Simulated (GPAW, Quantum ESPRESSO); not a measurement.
# O K-edge XANES of NaNiO2 (C2/m), part 2 of 2

What does one-electron theory with a core hole give for the O K edge of NaNiO2 (C2/m)?

GPAW 26.7.0; X-ray absorption from dipole matrix elements to empty bands, plane-wave PAW LDA.

So far. Step 2 (Ground state of the crystal): The mesh shows no gap, so the system is treated as a metal and the core electron is put at the Fermi level (neutral cell).

## 4. Spectrum with XCH, O atom 5

The holes are 5.5 Å apart. In GPAW the data set carries the hole's charge, so charge=0 means a charged cell and charge=-1 a neutral one. The excited electron is kept in the cell, where it fills the lowest empty states and screens the hole. After the field has converged, empty bands are computed with the density fixed and the dipole matrix elements are summed.

The absorber has 2 Ni at 1.95 Å, 1 Ni at 2.17 Å, 2 Na at 2.29 Å and 1 Na at 2.34 Å (distorted octahedral, site symmetry m).

File xas.py:

```python
import numpy as np
from ase import Atoms
from ase.parallel import parprint, paropen
from gpaw import GPAW, PW, FermiDirac, Mixer, MixerDif, setup_paths
from gpaw.test import gen
setup_paths.insert(0, '.')
gen('O', name='fch1s', xcname='LDA', corehole=(1, 0, 1), write_xml=True)
from gpaw.mpi import world
world.barrier()

atoms = Atoms('Ni4Na4O8',
    cell=[[0.70734074, 1.43, 5.23599754],
     [0, -5.72, 0],
     [5.33, -2.86, 0]],
    scaled_positions=[[0, 0, 0],
     [0, 0.5, 0],
     [0, 0, 0.5],
     [0, 0.5, 0.5],
     [0.5, 0, 0.25],
     [0.5, 0.5, 0.25],
     [0.5, 0, 0.75],
     [0.5, 0.5, 0.75],
     [0.205, 0.7415, 0.6195],
     [0.205, 0.2415, 0.6195],
     [0.205, 0.2415, 0.1195],
     [0.205, 0.7415, 0.1195],
     [0.795, 0.7585, 0.8805],
     [0.795, 0.2585, 0.8805],
     [0.795, 0.2585, 0.3805],
     [0.795, 0.7585, 0.3805]],
    magmoms=[2.0, 2.0, -2.0, -2.0, 0.0, 0.0, 0.0, 0.0, 0.0, 0.0, 0.0, 0.0, 0.0, 0.0, 0.0, 0.0],
    pbc=True)
atoms.calc = calc = GPAW(legacy_gpaw=True, mode=PW(500), xc='LDA', setups={8: 'fch1s'},
    kpts={'size': (3, 4, 3), 'gamma': True}, occupations=FermiDirac(0.1),
    charge=-1, mixer=MixerDif(0.05, 8, 50), maxiter=150,
    convergence={'density': 0.0001}, txt='scf.txt')
energy = atoms.get_potential_energy() + calc.get_reference_energy()
ef = calc.get_fermi_level()
out = dict(energy=energy, fermi=ef, forces=atoms.get_forces().tolist(), magmoms=atoms.get_magnetic_moments().tolist())
parprint(f'all-electron energy {energy:.4f} eV, Fermi level {ef:.4f} eV')
ev = np.array([[calc.get_eigenvalues(k, s) for k in range(len(calc.get_ibz_k_points()))] for s in range(calc.get_number_of_spins())])
out['homo'], out['lumo'], out['counts'] = ev[ev < ef].max(), ev[ev > ef].min(), sorted(set((ev < ef).sum((0, 2)).tolist()))
out['filled'] = (ev[:, 0] < ef).sum(1).tolist()

from ase.units import Ha
from gpaw.xas import dipole_matrix_elements
nb = int(calc.get_number_of_electrons() / 2) + 118
top, nb = nb, nb + 8 + nb // 12
nscf = calc.fixed_density(kpts={'size': (4, 4, 4), 'gamma': True}, nbands=nb,
    convergence={'bands': top, 'eigenstates': 1e-5}, maxiter=60, txt='nscf.txt')
cell = atoms.cell.array
ops = [cell.T @ U.T @ np.linalg.inv(cell.T) for U in nscf.wfs.kd.symmetry.op_scc]
E = np.arange(-6, 34, 0.1)
fwhm = np.interp(E, [4, 25], [0.9, 3.5])
Y, X, zero, highest = 0, 0, 1e9, 1e9
for spin in range(nscf.get_number_of_spins()):
    wfs = nscf.wfs
    A = dipole_matrix_elements(wfs.setups[8])
    eps = np.zeros((wfs.kd.nibzkpts, nb))
    d = np.zeros((3, A.shape[1], wfs.kd.nibzkpts, nb), complex)
    for kpt in wfs.kpt_u:
        if kpt.s == spin and 8 in kpt.P_ani:
            eps[kpt.k] = kpt.eps_n * Ha
            d[:, :, kpt.k] = (kpt.weight * wfs.nspins / 2) ** 0.5 * np.inner(A, kpt.P_ani[8])
    world.sum(eps)
    world.sum(d)
    T = np.einsum('amkn,bmkn->abkn', d, d.conj()).real
    T = sum(np.einsum('ai,ijkn,bj->abkn', R, T, R) for R in ops) / len(ops)
    empty = eps > ef
    zero, highest = min(zero, eps[empty].min()), min(highest, eps[:, top - 1].min())
    lines = [(eps, T, empty)] if spin == 0 else lines + [(eps, T, empty)]
for eps, T, empty in lines:
    f = np.einsum('aakn->akn', T).reshape(3, -1)
    x = eps.ravel() - zero
    w = np.interp(x, E, fwhm) / 2.35482
    g = np.exp(-0.5 * ((E[:, None] - x) / w) ** 2) / (w * (2 * np.pi) ** 0.5)
    Y = Y + (f * empty.ravel()) @ g.T
    X = X + (f * ~empty.ravel()) @ g.T
out.update(E=E.round(2).tolist(), xas=Y.tolist(), xes=X.tolist(), zero=zero, valid=highest - zero, nk=len(eps), nb=nb)
for i in range(0, len(E), 10):
    parprint(f'{E[i]:7.2f}', *(f'{v:10.3e}' for v in Y[:, i]))
import json
with paropen('out.json', 'w') as f:
    json.dump(out, f)
```

The run is started by

```console
> OMP_NUM_THREADS=1 mpirun -n 4 gpaw python xas.py
```

Numbers of over 12 decimals in the logs are rounded to 6 here.

The program printed:

```text
Input parameters:
  charge: -1
  convergence: {density: 0.0001}
  kpts: {gamma: True,
         size: (3, 4, 3)}
  maxiter: 150
  mixer: {backend: pulay,
          beta: 0.05,
          method: difference,
          nmaxold: 8,
          weight: 50}
  mode: {ecut: 500.0,
         name: pw}
  occupations: {fixmagmom: False,
                name: fermi-dirac,
                width: 0.1}
  setups: {8: fch1s}

Initialize ...

[... PAW data sets ...]

Reference energy: -198469.815478  # eV

Spin-polarized calculation.
Initial magnetic moment: 0.000000

[... convergence settings ...]
Symmetries present (total): 1
  [... symmetry matrices ...]

36 k-points: 3 x 4 x 3 Monkhorst-Pack grid + [0.000000,1/8,0.000000]
19 k-points in the irreducible part of the Brillouin zone
       k-points in crystal coordinates                weights
   0:     0.00000000    0.00000000    0.00000000          1/36
   1:     0.00000000    0.00000000    0.33333333          2/36
   2:     0.00000000    0.25000000   -0.33333333          2/36
   3:     0.00000000    0.25000000    0.00000000          2/36
   4:     0.00000000    0.25000000    0.33333333          2/36
   5:     0.00000000    0.50000000    0.00000000          1/36
   6:     0.00000000    0.50000000    0.33333333          2/36
   7:     0.33333333   -0.25000000   -0.33333333          2/36
   8:     0.33333333   -0.25000000    0.00000000          2/36
   9:     0.33333333   -0.25000000    0.33333333          2/36
          ...
  18:     0.33333333    0.50000000    0.33333333          2/36

Wave functions: Plane wave expansion
  Cutoff energy: 500.000 eV
  Number of coefficients (min, max): 4024, 4079
  Pulay-stress correction: 0.000000 eV/Ang^3 (de/decut=0.000000)
  Using FFTW library
  Wavefunction extrapolation:
    Improved wavefunction reuse through dual PAW basis

Occupation numbers: Fermi-Dirac:
  width: 0.1000  # eV

Eigensolver
   Davidson(niter=2)

Densities:
  Coarse grid: 30*30*32 grid
  Fine grid: 60*60*64 grid
  Total Charge: 0.000000

Density mixing:
  Method: difference
  Backend: pulay
  Linear mixing parameter: 0.05
  old densities: 8
  Width of damping distribution: 1.1
  Damping of long wavelength oscillations: 50

[... Hamiltonian set-up ...]
Number of atoms: 16
Number of atomic orbitals: 108
Number of bands in calculation: 89
Number of valence electrons: 141
Bands to converge: occupied

... initialized

Initializing position-dependent things.

Density initialized from atomic densities
Creating initial wave functions:
  89 bands from LCAO basis set

                O     O
               Oa    Na
             Na     O
            O      Na
           Ni     O
          O     Ni
         Ni    NO

Atomic positions and initial magnetic moments

Positions:
   0 Ni     0.000000    0.000000    0.000000    ( 0.0000,  0.0000,  2.0000)
   1 Ni     0.000000   -2.860000    0.000000    ( 0.0000,  0.0000,  2.0000)
   2 Ni     2.665000   -1.430000    0.000000    ( 0.0000,  0.0000, -2.0000)
   3 Ni     2.665000   -4.290000    0.000000    ( 0.0000,  0.0000, -2.0000)
   4 Na     1.686170    0.000000    2.617999    ( 0.0000,  0.0000,  0.0000)
   5 Na     1.686170   -2.860000    2.617999    ( 0.0000,  0.0000,  0.0000)
   6 Na     4.351170   -1.430000    2.617999    ( 0.0000,  0.0000,  0.0000)
[...]
13 O      5.255401   -2.860000    4.162618    ( 0.0000,  0.0000,  0.0000)
  14 O      2.590401   -1.430000    4.162618    ( 0.0000,  0.0000,  0.0000)
  15 O      2.590401   -4.290000    4.162618    ( 0.0000,  0.0000,  0.0000)

Unit cell:
           periodic     x           y           z      points  spacing
  1. axis:    yes    0.707341    1.430000    5.235998    30     0.1745
  2. axis:    yes    0.000000   -5.720000    0.000000    30     0.1607
  3. axis:    yes    5.330000   -2.860000    0.000000    32     0.1651

  Lengths:   5.473655   5.720000   6.048843
[...]
iter:  21  -128.039666c  -6.09  -3.85    -0.9375
iter:  22  -128.039538c  -7.04  -3.89    -0.9341
iter:  23  -128.039922c  -6.32  -3.98    -0.9324
iter:  24  -128.040053c  -7.22  -4.09c   -0.9306
iter:  25  -128.040060c  -7.98c -4.11c   -0.9307

Converged after 25 iterations.

Dipole moment: (0.077404, -0.444287, -0.290067) |e|*Ang

Total magnetic moment: (0.000000, 0.000000, -0.930713)
Local magnetic moments:
   0 Ni ( 0.000000,  0.000000,  0.663791)
   1 Ni ( 0.000000,  0.000000,  0.764103)
   2 Ni ( 0.000000,  0.000000, -1.037260)
   3 Ni ( 0.000000,  0.000000, -1.046750)
   4 Na ( 0.000000,  0.000000, -0.002804)
   5 Na ( 0.000000,  0.000000, -0.003183)
   6 Na ( 0.000000,  0.000000,  0.003040)
   7 Na ( 0.000000,  0.000000,  0.002223)
   8 O  ( 0.000000,  0.000000, -0.187119)
   9 O  ( 0.000000,  0.000000,  0.018653)
  10 O  ( 0.000000,  0.000000, -0.042634)
  11 O  ( 0.000000,  0.000000, -0.043028)
  12 O  ( 0.000000,  0.000000, -0.043913)
  13 O  ( 0.000000,  0.000000, -0.043968)
  14 O  ( 0.000000,  0.000000,  0.003956)
  15 O  ( 0.000000,  0.000000,  0.027142)

Energy contributions relative to reference atoms: (reference = -198469.815478)

Kinetic:        +99.120391
Potential:      -92.604005
External:        +0.000000
XC:            -134.413039
Entropy (-ST):   -0.259466
Local:           -0.013675
SIC:             +0.000000
--------------------------
Free energy:   -128.169793
Extrapolated:  -128.040060

Spin contamination: 2.109650 electrons
Showing only first 2 kpts
                      Up                     Down
 Kpt  Band  Eigenvalues  Occupancy  Eigenvalues  Occupancy
  0    68      4.59489    0.96148      4.65541    0.93163
  0    69      4.99328    0.31718      4.81606    0.73213
  0    70      5.30310    0.02053      5.03587    0.23278
  0    71      5.68545    0.00046      5.30578    0.02000

  1    68      4.41443    0.99345      4.37385    0.99563
  1    69      4.64560    0.93762      4.52725    0.98003
  1    70      5.24412    0.03643      4.94352    0.43311
  1    71      5.44137    0.00523      5.11996    0.11572

Fermi level: 4.91660

No gap
No difference between direct/indirect transitions

Forces in eV/Ang:
  0 Ni   -0.03867   -0.01666   -0.03498
  1 Ni    1.55269    0.01874   -1.03263
  2 Ni   -0.75188   -1.27791   -1.14636
  3 Ni   -0.72501    1.27549   -1.18215
  4 Na   -0.17726   -0.00949    0.15288
  5 Na    0.00839    0.00965    0.04930
  6 Na    0.07055   -0.16575    0.13967
[...]
13 O     0.06849   -0.16267    1.43928
 14 O    -0.07730    0.06627    0.69683
 15 O     0.29858   -0.06479    1.20989
Scalar-relativistic atomic LDA calculation for O (Oxygen, Z=8)
Core hole in 1s state (1s occupation: 1.0)
300 radial gridpoints.
|------------------------------------------------|
|------------------------------------------------|
[... the atom generator's iteration count ...]

Energy contributions:
-------------------------
Kinetic:      +54.046737
XC:            -5.876031
Potential:   -102.458324
-------------------------
Total:        -54.287618

state      eigenvalue         ekin         rmax
-----------------------------------------------
1s^1.0 :   -21.731873    30.611423        0.127
2s^2.0 :    -1.594915     4.066245        0.801
2p^4.0 :    -1.067100     3.825706        0.682
-----------------------------------------------
(units: Bohr and Hartree)

Generating PAW setup
Kinetic energy of the core from tauc = 30.636371
Cutoffs:
rc(s)=1.300
rc(p)=1.130
rc(d)=1.170
rc(vbar)=1.300
rc(comp)=1.260
rc(nct)=1.300

Kinetic energy of the core states: 30.611423
Charge: 1.0
Core electrons: 1.0
Valence electrons: 6.0
Pseudo-core charge: 0.000198
Shape function alpha=6.299
Pseudo-electron charge 5.280306
state    eigenvalue         norm
--------------------------------
2s(2) :    -1.594915     1.065643
*s    :    -0.594915
2p(4) :    -1.067100     0.787205
*p    :    -0.067100
*d    :     0.000000
--------------------------------

Diagonalizing with gridspacing h=0.050

state   all-electron     PAW
-------------------------------
2s:      -1.594915    -1.596334
2p:      -1.067100    -1.073375
*d:                   -0.060686
*f:                   -0.013559
-------------------------------
all-electron energy -198597.8555 eV, Fermi level 4.9166 eV
  -6.00  6.673e-60  6.373e-60  1.821e-59
  -5.00  1.809e-43  1.841e-43  4.704e-43
  -4.00  5.495e-30  6.046e-30  1.319e-29
  -3.00  1.947e-19  2.307e-19  4.047e-19
  -2.00  8.970e-12  1.067e-11  1.384e-11
  -1.00  6.856e-07  6.737e-07  5.696e-07
  -0.00  1.107e-04  8.685e-05  4.651e-05
[...]
31.00  1.296e-04  1.267e-04  7.394e-05
  32.00  1.313e-04  1.412e-04  7.821e-05
  33.00  1.336e-04  1.452e-04  8.387e-05
```

The O K spectrum, O atom 5, excited-electron core hole (neutral cell) (energy from the lowest empty level; intensity scaled to a mean of 1 over the first 20 eV; polarised curves are means over the symmetry-equivalent atoms):

| E (eV) | isotropic | ε ∥ x | ε ∥ y | ε ∥ z |
| --- | --- | --- | --- | --- |
| -2.0 | 0.00 | 0.00 | 0.00 | 0.00 |
| -1.5 | 0.00 | 0.00 | 0.00 | 0.00 |
| -1.0 | 0.01 | 0.01 | 0.01 | 0.00 |
| -0.5 | 0.12 | 0.15 | 0.12 | 0.08 |
| 0.0 | 0.64 | 0.88 | 0.69 | 0.37 |
| 0.5 | 1.19 | 1.35 | 1.43 | 0.80 |
| 1.0 | 1.26 | 0.88 | 1.92 | 0.99 |
| 1.5 | 0.54 | 0.25 | 1.02 | 0.36 |
| 2.0 | 0.06 | 0.02 | 0.13 | 0.03 |
| 2.5 | 0.00 | 0.00 | 0.00 | 0.00 |
| 3.0 | 0.00 | 0.01 | 0.00 | 0.00 |
| 3.5 | 0.03 | 0.03 | 0.03 | 0.03 |
| 4.0 | 0.09 | 0.08 | 0.08 | 0.10 |
| 4.5 | 0.18 | 0.17 | 0.15 | 0.21 |
| 5.0 | 0.36 | 0.31 | 0.31 | 0.45 |
| 5.5 | 0.60 | 0.49 | 0.47 | 0.83 |
| 6.0 | 0.90 | 0.82 | 0.73 | 1.14 |
| 6.5 | 1.19 | 1.19 | 1.04 | 1.35 |
| 7.0 | 1.43 | 1.49 | 1.28 | 1.51 |
| 7.5 | 1.68 | 1.80 | 1.54 | 1.68 |
| 8.0 | 2.00 | 2.13 | 1.86 | 1.99 |
| 8.5 | 2.30 | 2.45 | 2.15 | 2.30 |
| 9.0 | 2.35 | 2.56 | 2.26 | 2.25 |
| 9.5 | 2.11 | 2.35 | 2.16 | 1.83 |
| 10.0 | 1.78 | 2.00 | 2.00 | 1.33 |
| 10.5 | 1.54 | 1.71 | 1.92 | 1.00 |
| 11.0 | 1.42 | 1.51 | 1.92 | 0.84 |
| 11.5 | 1.34 | 1.36 | 1.91 | 0.77 |
| 12.0 | 1.27 | 1.25 | 1.79 | 0.76 |
| 12.5 | 1.13 | 1.13 | 1.50 | 0.78 |
| 13.0 | 0.94 | 0.93 | 1.13 | 0.77 |
| 13.5 | 0.78 | 0.73 | 0.83 | 0.78 |
| 14.0 | 0.71 | 0.61 | 0.70 | 0.83 |
| 14.5 | 0.75 | 0.60 | 0.71 | 0.93 |
| 15.0 | 0.84 | 0.66 | 0.78 | 1.08 |
| 15.5 | 0.95 | 0.73 | 0.85 | 1.27 |
| 16.0 | 1.04 | 0.77 | 0.90 | 1.44 |
| 16.5 | 1.09 | 0.76 | 0.93 | 1.57 |
| 17.0 | 1.09 | 0.71 | 0.93 | 1.62 |
| 17.5 | 1.04 | 0.63 | 0.90 | 1.58 |
| 18.0 | 0.95 | 0.56 | 0.84 | 1.47 |
| 18.5 | 0.86 | 0.50 | 0.76 | 1.30 |
| 19.0 | 0.76 | 0.48 | 0.69 | 1.12 |
| 19.5 | 0.68 | 0.48 | 0.63 | 0.94 |
| 20.0 | 0.63 | 0.49 | 0.60 | 0.80 |
| 20.5 | 0.60 | 0.52 | 0.58 | 0.71 |
| 21.0 | 0.59 | 0.54 | 0.57 | 0.66 |
| 21.5 | 0.58 | 0.54 | 0.55 | 0.64 |
| 22.0 | 0.56 | 0.53 | 0.52 | 0.62 |
| 22.5 | 0.53 | 0.52 | 0.47 | 0.59 |
| 23.0 | 0.50 | 0.51 | 0.42 | 0.56 |
| 23.5 | 0.47 | 0.52 | 0.38 | 0.52 |
| 24.0 | 0.47 | 0.55 | 0.36 | 0.50 |
| 24.5 | 0.47 | 0.59 | 0.36 | 0.48 |
| 25.0 | 0.49 | 0.63 | 0.38 | 0.46 |
| 25.5 | 0.52 | 0.68 | 0.42 | 0.44 |
| 26.0 | 0.54 | 0.73 | 0.47 | 0.43 |
| 26.5 | 0.58 | 0.78 | 0.52 | 0.43 |
| 27.0 | 0.61 | 0.84 | 0.56 | 0.43 |
| 27.5 | 0.65 | 0.90 | 0.60 | 0.44 |
| 28.0 | 0.68 | 0.96 | 0.63 | 0.46 |
| 28.5 | 0.72 | 1.01 | 0.66 | 0.49 |
| 29.0 | 0.75 | 1.04 | 0.71 | 0.51 |
| 29.5 | 0.78 | 1.05 | 0.77 | 0.54 |
| 30.0 | 0.81 | 1.04 | 0.84 | 0.55 |
| 30.5 | 0.84 | 1.03 | 0.92 | 0.57 |
| 31.0 | 0.87 | 1.03 | 1.00 | 0.59 |
| 31.5 | 0.90 | 1.03 | 1.07 | 0.60 |
| 32.0 | 0.93 | 1.04 | 1.12 | 0.62 |

Main maxima below 24 eV (height): 0.8 eV (1.32), 8.8 eV (2.37) and 16.7 eV (1.09). A K edge sees empty p states; the first features are O p mixed into the empty d states of the Ni neighbours, and the broad ones above probably into the cations' higher empty bands.

The total-energy difference is 524.07 eV. The functional leaves an error in such absolute values: in the free atom LDA prices this hole 4.1 eV below PBE (computed apart), and PBE is itself good to a few eV.

## 5. Runs not followed above

These runs aren't followed: redraws of a spectrum that repeat one shown, runs with a planted fault or a state judged unsound, or a program's part that gave no sound spectrum.

| program | step | status | elapsed |
| --- | --- | --- | --- |
| Quantum ESPRESSO | ground state | converged | 11 min |
| Quantum ESPRESSO | no core hole | timeout | 9.4 min |
| Quantum ESPRESSO | supercell ground state | timeout | 6.4 min |
| Quantum ESPRESSO | core-hole potential | converged | 0.65 s |
| Quantum ESPRESSO | supercell with XCH | timeout | 7.7 min |
| Quantum ESPRESSO | supercell with XCH | timeout | 4.6 min |

## 6. Results

```yaml
absorber_and_edge: O K, atom 5 of the ground-state input (counted from 1)
surroundings: 2 Ni at 1.95 Å, 1 Ni at 2.17 Å, 2 Na at 2.29 Å and 1 Na at 2.34 Å (distorted octahedral, site symmetry m)
highest_intensity_below_16_ev: 8.8 eV above the zero, height 2.37
photon_energy_of_the_zero_spin_polarised_hole_raw: 524.1 eV (LDA puts this hole about 4 eV below PBE, itself good to a few eV)
```

What this shows: The O K edge of atom 5, with 2 Ni at 1.95 Å, 1 Ni at 2.17 Å, 2 Na at 2.29 Å and 1 Na at 2.34 Å (distorted octahedral, site symmetry m), has its highest intensity of the first 16 eV at 8.8 eV above the zero, near 533 eV in photon energy (LDA puts this hole about 4 eV below PBE, itself good to a few eV), 2.4 times the mean level of the first 20 eV (Gaussian full width 0.9 eV up to 4 eV, rising linearly to 3.5 eV at 25 eV). At the O K edge of atom 5 polarisation matters most near 11.4 eV, where the curves differ by 1.1 on this scale. The same cell was also set up in Quantum ESPRESSO; that part failed, was judged unsound or used a data set known to give false states; its runs are listed without their results. 1 further run of this session is left out of this account as redundant. The hole lies in one spin channel, while the script sums the empty states of both and takes the lower zero; where the two channels are split, this blurs and shifts the curve. The unit cell's mesh shows no gap over 0.35 eV. That is right for a metallic compound; for a small-gap or correlated insulator it would be the fault of the functional or of the assumed magnetic order, and the hole would be screened too well. The spins start antiferromagnetically in a simple order, which needn't be the measured one; gap and edge can depend on it. The holes are only 5.5 Å apart, so the shape is probably not converged with cell size; no larger cell was run here. The mesh is coarse (0.33 Å⁻¹ between points), so small maxima may be mesh ripples. The structure is a published determination, not relaxed.

[Banner, clock and machine lines of the logs are left out without a mark of their own.]

[Logs are printed without paths, hosts, clocks, repeated set-up lines and the standing remarks that a program may print on its own settings, such as how far it seeks lower states.]

[Hosts, paths, dates, database ids (printed as entryN), source tags and the programs' standing remarks are cut or masked in the printed files.]

[Lists of maxima count a maximum above −3 eV only where it reaches 4 % of the highest in the window and stands out from its surroundings by 2 % of it (1.5 % where it reaches 55 %); shoulders and weaker maxima are passed over, and of the rest the first, up to two pre-edge ones and the few strongest are named.]

[This study's Quantum ESPRESSO runs used version 7.5.]
